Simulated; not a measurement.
**MgO (Fm-3m): V_Mg, q = −1**

One charge state (−1) of a vacancy in MgO (Fm-3m), run in a cell of 54 host atoms with 1 Mg taken out.

Method: plane-wave PAW DFT, r2SCAN; relaxation and single points of a defect supercell at fixed charge in a uniform background.

**1. The starting structure**

The cell holds 53 atoms: 26 Mg and 27 O. Its edges and angles: a = 8.925 Å, b = 8.925 Å, c = 8.925 Å, α = 60.0°, β = 60.0°, γ = 60.0°. It derives from MgO (space group Fm-3m). Nearest the centre at fractional (0.667, 0.667, 0.333): O28 at 2.10 Å, O44 at 2.10 Å, O32 at 2.10 Å, O50 at 2.10 Å, O46 at 2.10 Å, O34 at 2.10 Å, Mg35 at 2.98 Å, Mg9 at 2.98 Å. The cell carries charge −1.

As a file:

```xyz
53
Lattice="0.0000 6.3112 6.3112 6.3112 0.0000 6.3112 6.3112 6.3112 0.0000" Properties=species:S:1:pos:R:3 pbc="T T T"
Mg    0.0000    0.0000    0.0000
O     2.1037    2.1037    2.1037
Mg    2.1037    2.1037    0.0000
O     4.2075    4.2075    2.1037
Mg    4.2075    4.2075    0.0000
O     6.3112    6.3112    2.1037
Mg    2.1037    0.0000    2.1037
O     4.2075    2.1037    4.2075
Mg    4.2075    2.1037    2.1037
O     6.3112    4.2075    4.2075
Mg    6.3112    4.2075    2.1037
O     8.4150    6.3112    4.2075
Mg    4.2075    0.0000    4.2075
O     6.3112    2.1037    6.3112
Mg    6.3112    2.1037    4.2075
O     8.4150    4.2075    6.3112
Mg    8.4150    4.2075    4.2075
O    10.5187    6.3112    6.3112
Mg    0.0000    2.1037    2.1037
O     2.1037    4.2075    4.2075
Mg    2.1037    4.2075    2.1037
O     4.2075    6.3112    4.2075
Mg    4.2075    6.3112    2.1037
O     6.3112    8.4150    4.2075
Mg    2.1037    2.1037    4.2075
O     4.2075    4.2075    6.3112
Mg    4.2075    4.2075    4.2075
O     6.3112    6.3112    6.3112
Mg    6.3112    6.3112    4.2075
O     8.4150    8.4150    6.3112
Mg    4.2075    2.1037    6.3112
O     6.3112    4.2075    8.4150
Mg    6.3112    4.2075    6.3112
O     8.4150    6.3112    8.4150
Mg    8.4150    6.3112    6.3112
O    10.5187    8.4150    8.4150
Mg    0.0000    4.2075    4.2075
O     2.1037    6.3112    6.3112
Mg    2.1037    6.3112    4.2075
O     4.2075    8.4150    6.3112
Mg    4.2075    8.4150    4.2075
O     6.3112   10.5187    6.3112
Mg    2.1037    4.2075    6.3112
O     4.2075    6.3112    8.4150
Mg    4.2075    6.3112    6.3112
O     6.3112    8.4150    8.4150
Mg    6.3112    8.4150    6.3112
O     8.4150   10.5187    8.4150
Mg    4.2075    4.2075    8.4150
O     6.3112    6.3112   10.5187
O     8.4150    8.4150   10.5187
Mg    8.4150    8.4150    8.4150
O    10.5187   10.5187   10.5187
```

Screening for the image-charge correction: ε∞ = 3.24, ε0 = 10.37, from a response run on this crystal (DFPT, PBEsol) at that run's own cell.

The cell's shortest repeat is 8.9 Å.

The run is spin-polarised, with the moment locked to 1 μB.

**2. Relaxing the atoms, r2SCAN**

Each atom starts 0.05 Å or so off its site in a random direction: a symmetric start keeps its symmetry, and would miss off-centre moves and Jahn–Teller distortions. Forces are taken at one point at (¼, ¼, ¼). The cell holds 1 electron more than the neutral one, with a uniform background that keeps it neutral on the whole. The electron count is odd, so at least one spin is unpaired; this run locks the moment at 1 μB.

File qm1_M1.relax/input.yaml:

```yaml
crystal:
  lattice:
    - [0.0, 2.10374764, 2.10374764]
    - [2.10374764, 0.0, 2.10374764]
    - [2.10374764, 2.10374764, 0.0]
  atoms:
    - { symbol: Mg, position: [0.0, 0.0, 0.0] }
    - { symbol: O, position: [0.5, 0.5, 0.5] }
  supercell: [3, 3, 3]
  defects: [{ vacancy: 50 }]
total_charge: -1
basis:
  ecutwfc: 500
  xc_grid: 2
hamiltonian:
  xc: r2scan
  pseudopotentials: { kind: paw, paw: { folder: soft_1 } }
kpoints:
  mp_grid: { grid: [1, 1, 1], shift: [0.25, 0.25, 0.25] }
magnetization:
  spin_polarized: true
  initial_magnetization: 1
  spin_locking: { lock_magnetization: hard }
scf:
  occupations: { method: fixed }
  max_iter: 80
output:
  forces: true
  charged_corrections: { epsilon: 3.24, static_epsilon: 10.37 }
relax:
  f_tol: 0.02
  max_steps: 80
  random_displacement: { amplitude: 0.05, seed: 5109 }
checkpoint:
  write: "../qm1_M1.relax.run"
  compress: false
  write_wavefunctions: true
  write_every: 100000
```

Command:

```sh
$ dft run input.yaml --threads 4 --pin off --max-ram 15073MiB --backend cpu --events-out ev --progress --plain --runs-dir out
```

Numbers of over 12 decimals in the logs are rounded to 6 here.

Log:

```text
[... repeated set-up lines and file paths are left out, and long positions are rounded to six places ...]
Warning: This run holds its total moment fixed (magnetization.spin_locking.lock_magnetization: hard) and mixes its density by anderson or broyden (scf.mixing.algorithm, typed or taken by auto). [...]
Engine: dft, aarch64-unknown-linux-gnu
Pseudopotentials: kind: paw
Pseudopotential: Mg, paw, valence charge 10, recommended cutoff 500 eV (meta_gga), soft_1/Mg.paw
Pseudopotential: O, paw, valence charge 6, recommended cutoff 500 eV (meta_gga), soft_1/O.paw
Functional definition: r2SCAN
  parameter k0 = 0.174
  parameter k1 = 0.065
  parameter a1 = 4.9479
  exchange = r2scan_x(k0 = k0, k1 = k1, a1 = a1)
  correlation = r2scan_c
Crystal: 53 atoms, lattice volume = 502.776 Å³
Basis set: ecut = 500 eV, 12675 PW (Γ), exchange–correlation on 144×144×144 points (8 copies of the dense FFT grid, shifted against one another)
Bands: 265, of which v1, the nominal top of the filled ones, is band 212 counted from 1 (211 counted from 0)
Symmetry: 1 space group operations
k-points: 1
Non-local potential: Mg, projectors of the file, l = 0: 3, l = 1: 2, l = 2: 1
Non-local potential: O, projectors of the file, l = 0: 2, l = 1: 2, l = 2: 1
PAW form: soft (Blöchl's): semilocal exchange-correlation on the pseudo side does not see the compensation charge
PAW frozen core: Mg, regenerated for the run's functional (the file was generated under x = pbe(κ = 0.804, μ = 0.219515), c = pbe(β = 0.066725))
PAW frozen core: O, regenerated for the run's functional (the file was generated under x = pbe(κ = 0.804, μ = 0.219515), c = pbe(β = 0.066725))
PAW one-centre angular grid: Mg, 302 points (default); XC on 224 Gauss nodes
PAW one-centre angular grid: O, 302 points (default); XC on 160 Gauss nodes
Initial density: superposition of atomic densities (chi_scale 0.1, normalization cell, long waves kept (reshape's long-wave potential 0.28 eV rms))
Starting moments: Σ|m| = 1 μB on 53 of 53 sites
Initial wavefunctions: pseudopotential atomic-orbital guess
Functional: x = r2scan, c = r2scan; τ floored in thin density (d = 2e-4 eV/Å³)
SCF iter   1: F=—  HF=-65498.039247 eV  |F-HF|=—  |Δ(HF+E_count)|=         —  Δρ=4.12e-2 (↑3.55e-2 ↓4.12e-2)  dr2=1.60e1  dr2_τ=4.73e-1  dr2_m=2.72e-1  M=1.000 μB ∫|m|=1.062 μB  β_m=1.20  ethr=3.10e-3  ⟨swp⟩=5.0  Hψ=1530  notcnv=0  defer=102
preconditioner: auto → Resta (q_TF=auto, 2.651 Å⁻¹)  ε∞=3.1  [insulator: Δε(μ)=0.114 eV  Ē_g=16.939 eV  n_scr=168 (ndim 8)  ℏωp=24.3 eV  f_vac=0.002  ε∞_Penn≈3.1]
spin=Collinear: Resta preconditioning applied to the charge; magnetization (m = ρ↑ − ρ↓) channel mixes plain (no charge-response kernel on spin).
SCF iter   2: F=—  HF=-65504.240538 eV  |F-HF|=—  |Δ(HF+E_count)|=    6.20e0  Δρ=2.65e-2 (↑2.65e-2 ↓2.60e-2)  dr2=8.24e0  dr2_τ=8.45e-2  dr2_m=2.48e-3  M=1.000 μB ∫|m|=1.146 μB  β_m=1.20  ethr=3.10e-3  ⟨swp⟩=2.5  Hψ=842  notcnv=0  defer=103  κ⁻¹=1.0e0(r=1)
SCF iter   3: F=—  HF=-65507.904947 eV  |F-HF|=—  |Δ(HF+E_count)|=    3.66e0  Δρ=2.16e-2 (↑1.05e-2 ↓2.16e-2)  dr2=3.78e0  dr2_τ=6.89e-2  dr2_m=3.72e-1  M=1.000 μB ∫|m|=1.235 μB  β_m=1.20  ethr=1.95e-3  ⟨swp⟩=2.0  Hψ=810  notcnv=0  defer=101  κ⁻¹=1.4e-1(r=2)
SCF iter   4: F=—  HF=-65508.188425 eV  |F-HF|=—  |Δ(HF+E_count)|=   2.83e-1  Δρ=1.34e-2 (↑9.30e-3 ↓1.34e-2)  dr2=2.07e0  dr2_τ=2.59e-2  dr2_m=6.22e-2  M=1.000 μB ∫|m|=1.204 μB  β_m=1.20  ethr=8.95e-4  ⟨swp⟩=2.0  Hψ=657  notcnv=0  defer=103  κ⁻¹=5.7e-2(r=3)
SCF iter   5: F=—  HF=-65508.797214 eV  |F-HF|=—  |Δ(HF+E_count)|=   6.09e-1  Δρ=1.54e-2 (↑5.54e-3 ↓1.54e-2)  dr2=1.31e0  dr2_τ=4.37e-2  dr2_m=3.04e-1  M=1.000 μB ∫|m|=1.204 μB  β_m=1.20  ethr=4.90e-4  ⟨swp⟩=2.5  Hψ=614  notcnv=0  defer=103  κ⁻¹=3.6e-2(r=4)
SCF iter   6: F=—  HF=-65509.029896 eV  |F-HF|=—  |Δ(HF+E_count)|=   2.33e-1  Δρ=1.04e-2 (↑3.12e-3 ↓1.04e-2)  dr2=6.92e-1  dr2_τ=1.51e-2  dr2_m=1.12e-1  M=1.000 μB ∫|m|=1.183 μB  β_m=1.20  ethr=3.10e-4  ⟨swp⟩=2.0  Hψ=741  notcnv=0  defer=103  κ⁻¹=8.1e-3(r=5)
SCF iter   7: F=—  HF=-65509.017990 eV  |F-HF|=—  |Δ(HF+E_count)|=   1.19e-2  Δρ=9.79e-3 (↑2.13e-3 ↓9.79e-3)  dr2=6.33e-1  dr2_τ=1.16e-2  dr2_m=1.05e-1  M=1.000 μB ∫|m|=1.177 μB  β_m=1.20  ethr=1.63e-4  ⟨swp⟩=2.0  Hψ=545  notcnv=0  defer=103  κ⁻¹=7.5e-3(r=6)
SCF iter   8: F=—  HF=-65509.015448 eV  |F-HF|=—  |Δ(HF+E_count)|=   2.54e-3  Δρ=9.17e-3 (↑2.06e-3 ↓9.17e-3)  dr2=5.78e-1  dr2_τ=9.72e-3  dr2_m=8.83e-2  M=1.000 μB ∫|m|=1.173 μB  β_m=1.20  ethr=1.50e-4  ⟨swp⟩=1.0  Hψ=439  notcnv=0  defer=93  κ⁻¹=7.0e-4(r=7)
SCF iter   9: F=—  HF=-65509.010095 eV  |F-HF|=—  |Δ(HF+E_count)|=   5.35e-3  Δρ=5.58e-3 (↑1.95e-3 ↓5.58e-3)  dr2=2.25e-1  dr2_τ=3.54e-3  dr2_m=2.97e-2  M=1.000 μB ∫|m|=1.170 μB  β_m=1.20  ethr=1.37e-4  ⟨swp⟩=1.0  Hψ=439  notcnv=0  defer=91  κ⁻¹=4.1e-4(r=8)
SCF iter  10: F=—  HF=-65509.053617 eV  |F-HF|=—  |Δ(HF+E_count)|=   4.35e-2  Δρ=1.57e-2 (↑1.48e-3 ↓1.57e-2)  dr2=1.58e0  dr2_τ=2.76e-2  dr2_m=2.84e-1  M=1.000 μB ∫|m|=1.214 μB  β_m=1.20  ethr=5.33e-5  ⟨swp⟩=2.0  Hψ=544  notcnv=0  defer=103  κ⁻¹=3.9e-4(r=8)
SCF iter  11: F=—  HF=-65509.063704 eV  |F-HF|=—  |Δ(HF+E_count)|=   1.01e-2  Δρ=1.44e-2 (↑1.25e-3 ↓1.44e-2)  dr2=1.32e0  dr2_τ=2.41e-2  dr2_m=2.37e-1  M=1.000 μB ∫|m|=1.202 μB  β_m=1.20  ethr=5.33e-5  ⟨swp⟩=2.0  Hψ=587  notcnv=0  defer=103  κ⁻¹=5.8e-4(r=8)
SCF iter  12: F=—  HF=-65509.040951 eV  |F-HF|=—  |Δ(HF+E_count)|=   2.28e-2  Δρ=1.21e-2 (↑8.96e-4 ↓1.21e-2)  dr2=9.52e-1  dr2_τ=1.65e-2  dr2_m=1.68e-1  M=1.000 μB ∫|m|=1.192 μB  β_m=1.20  ethr=5.33e-5  ⟨swp⟩=2.0  Hψ=530  notcnv=0  defer=103  κ⁻¹=1.6e-4(r=8)
SCF iter  13: F=—  HF=-65509.021331 eV  |F-HF|=—  |Δ(HF+E_count)|=   1.96e-2  Δρ=6.44e-3 (↑4.85e-4 ↓6.44e-3)  dr2=2.92e-1  dr2_τ=4.61e-3  dr2_m=4.76e-2  M=1.000 μB ∫|m|=1.161 μB  β_m=1.20  ethr=5.33e-5  ⟨swp⟩=2.0  Hψ=593  notcnv=0  defer=103  κ⁻¹=3.4e-4(r=8)
SCF iter  14: F=—  HF=-65509.025722 eV  |F-HF|=—  |Δ(HF+E_count)|=   4.39e-3  Δρ=6.07e-3 (↑4.24e-4 ↓6.07e-3)  dr2=2.53e-1  dr2_τ=4.10e-3  dr2_m=4.21e-2  M=1.000 μB ∫|m|=1.165 μB  β_m=1.20  ethr=5.33e-5  ⟨swp⟩=1.0  Hψ=439  notcnv=0  defer=93  κ⁻¹=1.5e-4(r=8)
SCF iter  15: F=—  HF=-65509.025722 eV  |F-HF|=—  |Δ(HF+E_count)|=   6.73e-7  Δρ=5.68e-3 (↑4.10e-4 ↓5.68e-3)  dr2=2.15e-1  dr2_τ=3.70e-3  dr2_m=3.64e-2  M=1.000 μB ∫|m|=1.170 μB  β_m=1.20  ethr=5.33e-5  ⟨swp⟩=1.0  Hψ=501  notcnv=0  defer=91  κ⁻¹=1.4e-4(r=8)
SCF iter  16: F=—  HF=-65509.021563 eV  |F-HF|=—  |Δ(HF+E_count)|=   4.16e-3  Δρ=5.57e-3 (↑3.09e-4 ↓5.57e-3)  dr2=2.04e-1  dr2_τ=3.53e-3  dr2_m=3.53e-2  M=1.000 μB ∫|m|=1.170 μB  β_m=1.20  ethr=5.09e-5  ⟨swp⟩=1.0  Hψ=439  notcnv=0  defer=92  κ⁻¹=1.2e-4(r=8)
[...]
SCF iter   1: F=—  HF=-65510.764511 eV  |F-HF|=—  |Δ(HF+E_count)|=         —  Δρ=4.72e-6 (↑3.10e-6 ↓4.72e-6)  dr2=1.50e-7  dr2_τ=3.48e-9  dr2_m=2.05e-8  M=1.000 μB ∫|m|=1.164 μB  β_m=1.20  ethr=3.56e-11  ⟨swp⟩=1.0  Hψ=1290  notcnv=0  defer=91
SCF iter   2: F=—  HF=-65510.764511 eV  |F-HF|=—  |Δ(HF+E_count)|=   2.11e-8  Δρ=3.92e-6 (↑2.32e-6 ↓3.92e-6)  dr2=1.11e-7  dr2_τ=1.69e-9  dr2_m=9.73e-9  M=1.000 μB ∫|m|=1.164 μB  β_m=1.20  ethr=3.54e-11  ⟨swp⟩=2.0  Hψ=623  notcnv=0  defer=91  κ⁻¹=1.0e0(r=1)
SCF iter   3: F=—  HF=-65510.764511 eV  |F-HF|=—  |Δ(HF+E_count)|=   7.13e-9  Δρ=2.49e-6 (↑2.06e-6 ↓2.49e-6)  dr2=6.15e-8  dr2_τ=7.51e-10  dr2_m=1.06e-9  M=1.000 μB ∫|m|=1.164 μB  β_m=1.20  ethr=2.36e-11  ⟨swp⟩=3.0  Hψ=1146  notcnv=0  κ⁻¹=2.0e-1(r=2)
SCF iter   4: F=—  HF=-65510.764511 eV  |F-HF|=—  |Δ(HF+E_count)|=   2.06e-8  Δρ=6.07e-6 (↑1.28e-6 ↓6.07e-6)  dr2=2.82e-7  dr2_τ=4.64e-9  dr2_m=4.09e-8  M=1.000 μB ∫|m|=1.164 μB  β_m=1.20  ethr=1.45e-11  ⟨swp⟩=3.0  Hψ=1128  notcnv=0  κ⁻¹=1.2e-2(r=3)
SCF iter   5: F=—  HF=-65510.764511 eV  |F-HF|=—  |Δ(HF+E_count)|=   2.75e-9  Δρ=1.93e-6 (↑1.15e-6 ↓1.93e-6)  dr2=2.94e-8  dr2_τ=5.71e-10  dr2_m=4.01e-9  M=1.000 μB ∫|m|=1.164 μB  β_m=1.20  ethr=1.45e-11  ⟨swp⟩=2.0  Hψ=1068  notcnv=0  κ⁻¹=4.0e-3(r=4)
SCF iter   6: F=—  HF=-65510.764511 eV  |F-HF|=—  |Δ(HF+E_count)|=   4.39e-9  Δρ=3.50e-6 (↑7.94e-7 ↓3.50e-6)  dr2=9.60e-8  dr2_τ=1.53e-9  dr2_m=1.33e-8  M=1.000 μB ∫|m|=1.164 μB  β_m=1.20  ethr=6.94e-12  ⟨swp⟩=3.0  Hψ=1013  notcnv=0  κ⁻¹=1.3e-3(r=5)
SCF iter   7: F=-65510.764511 eV  HF=-65510.764511 eV  |F-HF|=6.55e-11  |Δ(HF+E_count)|=   2.36e-9  Δρ=2.83e-7 (↑2.14e-7 ↓2.83e-7)  dr2=9.24e-10  dr2_τ=1.72e-11  dr2_m=7.78e-11  M=1.000 μB ∫|m|=1.164 μB  ethr=6.94e-12  ⟨swp⟩=2.5  Hψ=962  notcnv=0
SCF 7 converged in 7 iterations: F = -65510.764511 eV  dr2 = 9.24e-10
relax step   7: F+E_penalty+E_count = -65510.76451137 eV  Δ(F+E_penalty+E_count) = -6.157e-8 eV  max|allowed force component| = 3.353e-3 eV/Å  Δτ_max = 0.0000 Å  (7 SCF iters, accepted)
NSCF: frozen V_eff on 1 k-points
the band table was solved once a step of the walk had ended and its energy, with any forces and stress, was formed, with the checks that follow a solve (2247 applications of the Hamiltonian). They found nothing against the state; [...]
iter 1 solved again at ethr=1.00e-12 eV; its pass at ethr=3.10e-3 eV (dr2=9.19e-10 eV) is discarded
SCF iter   1: F=—  HF=-65510.764511 eV  |F-HF|=—  |Δ(HF+E_count)|=         —  Δρ=2.85e-7 (↑2.14e-7 ↓2.85e-7)  dr2=9.41e-10  dr2_τ=1.78e-11  dr2_m=7.51e-11  M=1.000 μB ∫|m|=1.164 μB  β_m=1.20  ethr=1.00e-12  ⟨swp⟩=2.0  Hψ=1670  notcnv=0
SCF iter   2: F=-65510.764511 eV  HF=-65510.764511 eV  |F-HF|=1.31e-10  |Δ(HF+E_count)|=  1.82e-10  Δρ=2.24e-7 (↑1.57e-7 ↓2.24e-7)  dr2=4.49e-10  dr2_τ=1.09e-11  dr2_m=6.32e-11  M=1.000 μB ∫|m|=1.164 μB  ethr=1.00e-12  ⟨swp⟩=2.0  Hψ=942  notcnv=0
SCF 8 converged in 2 iterations: F = -65510.764511 eV  dr2 = 4.49e-10
NSCF: frozen V_eff on 1 k-points
the band table was solved once a step of the walk had ended and its energy, with any forces and stress, was formed, with the checks that follow a solve (1570 applications of the Hamiltonian). They found nothing against the state; [...]
SCF converged after 2 iterations
Stability not checked: this state was not tested for a lower state beside it, because the mixer in use, unlike msr1, does not test its closes by its own steps (another_mixer; see scf.mixing.algorithm and scf.lower_state_search)
Magnetization: 1.0000 μB (212.0000 up, 211.0000 down)
Absolute magnetization: 1.1632 μB (∫|ρ↑−ρ↓|, with the PAW one-centre terms)
Spin contamination: 0.0016 ħ² per cell (⟨S²⟩ above its minimum at these occupations)
Per-site moments (μB) at R_I (Å): [(1.9522738981037123e-5, 0.819539), (0.042926, 0.866320), (-0.000332555, 0.866009), [... 50 left out ...]
Free energy (F): -65510.764511 eV
Harris-Foulkes:  -65510.764511 eV  (|F-HF|=1.31e-10)
Internal energy: -65510.764511 eV  (E = F + TS)
E sigma→0 (E₀):  -65510.764511 eV
Fermi energy:    7.459359 (↑ 7.382790, ↓ 7.459359) eV
--- Per-component energies (eV) ---
  E_band       = -8285.285863
  E_kinetic    = 6537.754968
  E_local      = -45477.684433  (includes V_loc(G=0)·N_el)
  E_nonlocal   = 6468.411976
  E_hartree    = 15237.530739
  E_xc         = -2643.677363
  E_vxc        = -3808.820978  (∫ρ·V_xc dr)
  E_paw        = -12363.701155  (= ΣΔE_a)
  E_vpaw       = -2723.834472  (= ΣTr[D̂ρ^β])
  E_aug_tail   = 0.007332  (compensation charges beyond the density's cutoff)
  E_vtau       = 243.818482  (kinetic-family band-sum trace: ∫τ·v_τ [+ j·A + Jᵃ·Aᵃ] dr)
  E_ewald      = -33267.862757
  E_core_change = -1.543820  (= ΣΔE_core)
  E_smearing   = -0.000000  (= −TS)
  E_closure    = 0.000000  (closes the sum)
  E_deformation_potential = -17.855230  (in the stress; not in F)
  Σ components = -65510.764511   (vs F -65510.764511, Δ=0.00e0)
--- Forces (eV/Å), atoms counted from 1 ---
  atom   1  Mg    -0.00029416     0.00014790     0.00213115
  atom   2  O     -0.00030284    -0.00072791    -0.00032078
  [... 25 atoms left out ...]
  atom  28  O      0.00148544    -0.00140376    -0.00026851
  [... 3 atoms left out ...]
  atom  32  O      0.00025937    -0.00057007    -0.00000084
  [... 1 atom left out ...]
  atom  34  O      0.00235317     0.00019197     0.00010722
  atom  35  Mg    -0.00227300    -0.00016176    -0.00025562
  [... 3 atoms left out ...]
  atom  39  Mg     0.00069838    -0.00102075    -0.00114752
  [... 4 atoms left out ...]
  atom  44  O      0.00103177    -0.00026625     0.00096874
  [... 1 atom left out ...]
  atom  46  O      0.00051178    -0.00221195     0.00069757
  atom  47  Mg    -0.00054171    -0.00081729    -0.00316820
  [... 2 atoms left out ...]
  atom  50  O      0.00025435    -0.00040127    -0.00008438
  [... 1 atom left out ...]
  atom  52  Mg     0.00011981     0.00146744    -0.00091663
  [... 1 atom left out ...]
  max |Σ_I F_I| component: 7.27e-3 eV/Å
--- Charged-cell corrections in eV (Makov–Payne, q = -1.000 e, ε = 10.370) ---
  F (periodic)     = -65510.764511  (uncorrected; the corrections below are reported, never added to it)
  E_corr1          = +0.252188  (monopole, q²α_M/2εL)
  F Makov-Payne    = -65510.512323  (F + E_corr1; no measured alignment; for a localised charge, not one spread in a band: unchecked)
  no potential alignment in this run, which stands beside a crystal: run the host's input off dft write-host-input, and read the two finished runs by dft place-levels (neither reads a slab, a wire or a sheet, whose cell leaves a vacuum)
--- Band table (eV) ---
  k-point 0 ↑: bands = ["-67.7921", "-67.7918", "-67.7899", "-67.7895", [... 257 left out ...] "20.9044", "20.9334", "20.9682", "21.1189"]
  k-point 0 ↓: bands = ["-67.7923", "-67.7920", "-67.7901", "-67.7897", [... 257 left out ...] "20.9533", "20.9636", "20.9947", "21.1337"]
--- Relaxed structure (7 steps of the walk, 7 accepted, 0 SCFs on fresh bases) ---
  F+E_penalty+E_count = -65510.76451137 eV   max|allowed force component| = 3.353e-3 eV/Å
  atoms:
    - { symbol: Mg, position: [0.001346, 0.000271, -0.000969] }
    - { symbol: O, position: [0.167206, 0.166184, 0.166340] }
    [... 25 atoms left out ...]
    - { symbol: O, position: [0.490318, 0.489710, 0.509483] }
    [... 3 atoms left out ...]
    - { symbol: O, position: [0.490923, 0.842640, 0.157265] }
    [... 1 atom left out ...]
    - { symbol: O, position: [0.490006, 0.843965, 0.509268] }
    - { symbol: Mg, position: [0.340346, 0.666882, 0.659161] }
    [... 3 atoms left out ...]
    - { symbol: Mg, position: [0.666531, -0.007564, 0.332895] }
    [... 4 atoms left out ...]
    - { symbol: O, position: [0.843161, 0.489686, 0.156584] }
    [... 1 atom left out ...]
    - { symbol: O, position: [0.842258, 0.490994, 0.508662] }
    - { symbol: Mg, position: [0.666052, 0.341187, 0.658669] }
    [... 2 atoms left out ...]
    - { symbol: O, position: [0.842883, 0.843940, 0.156395] }
    [... 1 atom left out ...]
    - { symbol: Mg, position: [0.665977, 0.667477, 0.659832] }
    [... 1 atom left out ...]
```

Elapsed: 6.4 min, on 4 threads of Arm Neoverse V1, shared host; peak memory 2.4 GiB.

The steps of the relaxation:

| step | energy less that of the first step (eV) | largest force component (eV/Å) |
| --- | --- | --- |
| 1 | 0.0000 | 2.0895 |
| 2 | -1.3504 | 0.6923 |
| 3 | -1.7320 | 0.1452 |
| 4 | -1.7412 | 0.1145 |
| 5 | -1.7416 | 0.1011 |
| 6 | -1.7435 | 0.0034 |
| 7 | -1.7435 | 0.0034 |

The atoms that moved most (Å, from the sites as typed, ahead of the random displacement, the mean shift of all atoms taken out):

| atom | dx | dy | dz | length |
| --- | --- | --- | --- | --- |
| O44 | -0.127 | 0.001 | -0.004 | 0.127 |
| O34 | 0.127 | -0.001 | 0.004 | 0.127 |
| O50 | 0.004 | -0.001 | 0.127 | 0.127 |
| O28 | -0.004 | 0.002 | -0.127 | 0.127 |
| O46 | -0.001 | 0.114 | -0.001 | 0.114 |
| O32 | 0.001 | -0.114 | 0.001 | 0.114 |
| Mg45 | 0.049 | 0.001 | 0.050 | 0.070 |
| Mg39 | -0.049 | -0.001 | -0.049 | 0.069 |

The largest force component ends at 0.0034 eV/Å, within the tolerance of 0.02 eV/Å. The energy fell by 1.74 eV, counted from the randomly displaced start.

The atoms nearest to the centre after the run:

| atom | distance (Å) |
| --- | --- |
| O46 | 2.215 |
| O32 | 2.220 |
| O34 | 2.229 |
| O28 | 2.230 |
| O50 | 2.231 |
| O44 | 2.232 |
| Mg47 | 2.904 |
| Mg39 | 2.905 |
| Mg9 | 2.906 |
| Mg45 | 2.906 |
| Mg21 | 2.908 |
| Mg37 | 2.909 |
| Mg35 | 2.910 |
| Mg13 | 2.912 |
| Mg52 | 2.915 |
| Mg15 | 2.916 |

(Continued in part 2 of 3.)

[Logs are printed without paths, hosts, clocks, repeated set-up lines and the standing remarks that a program may print on its own settings, such as how far it seeks lower states.]

[Hosts, paths, dates, database ids (printed as entryN), source tags and the programs' standing remarks are cut or masked in the printed files.]

[A defect's name tells the site on which it was built; relaxed atoms can leave that site.]

[For some hosts the program warned that the k-mesh of the response run may be too coarse for force constants and the static dielectric constant; such warnings are not shown here.]
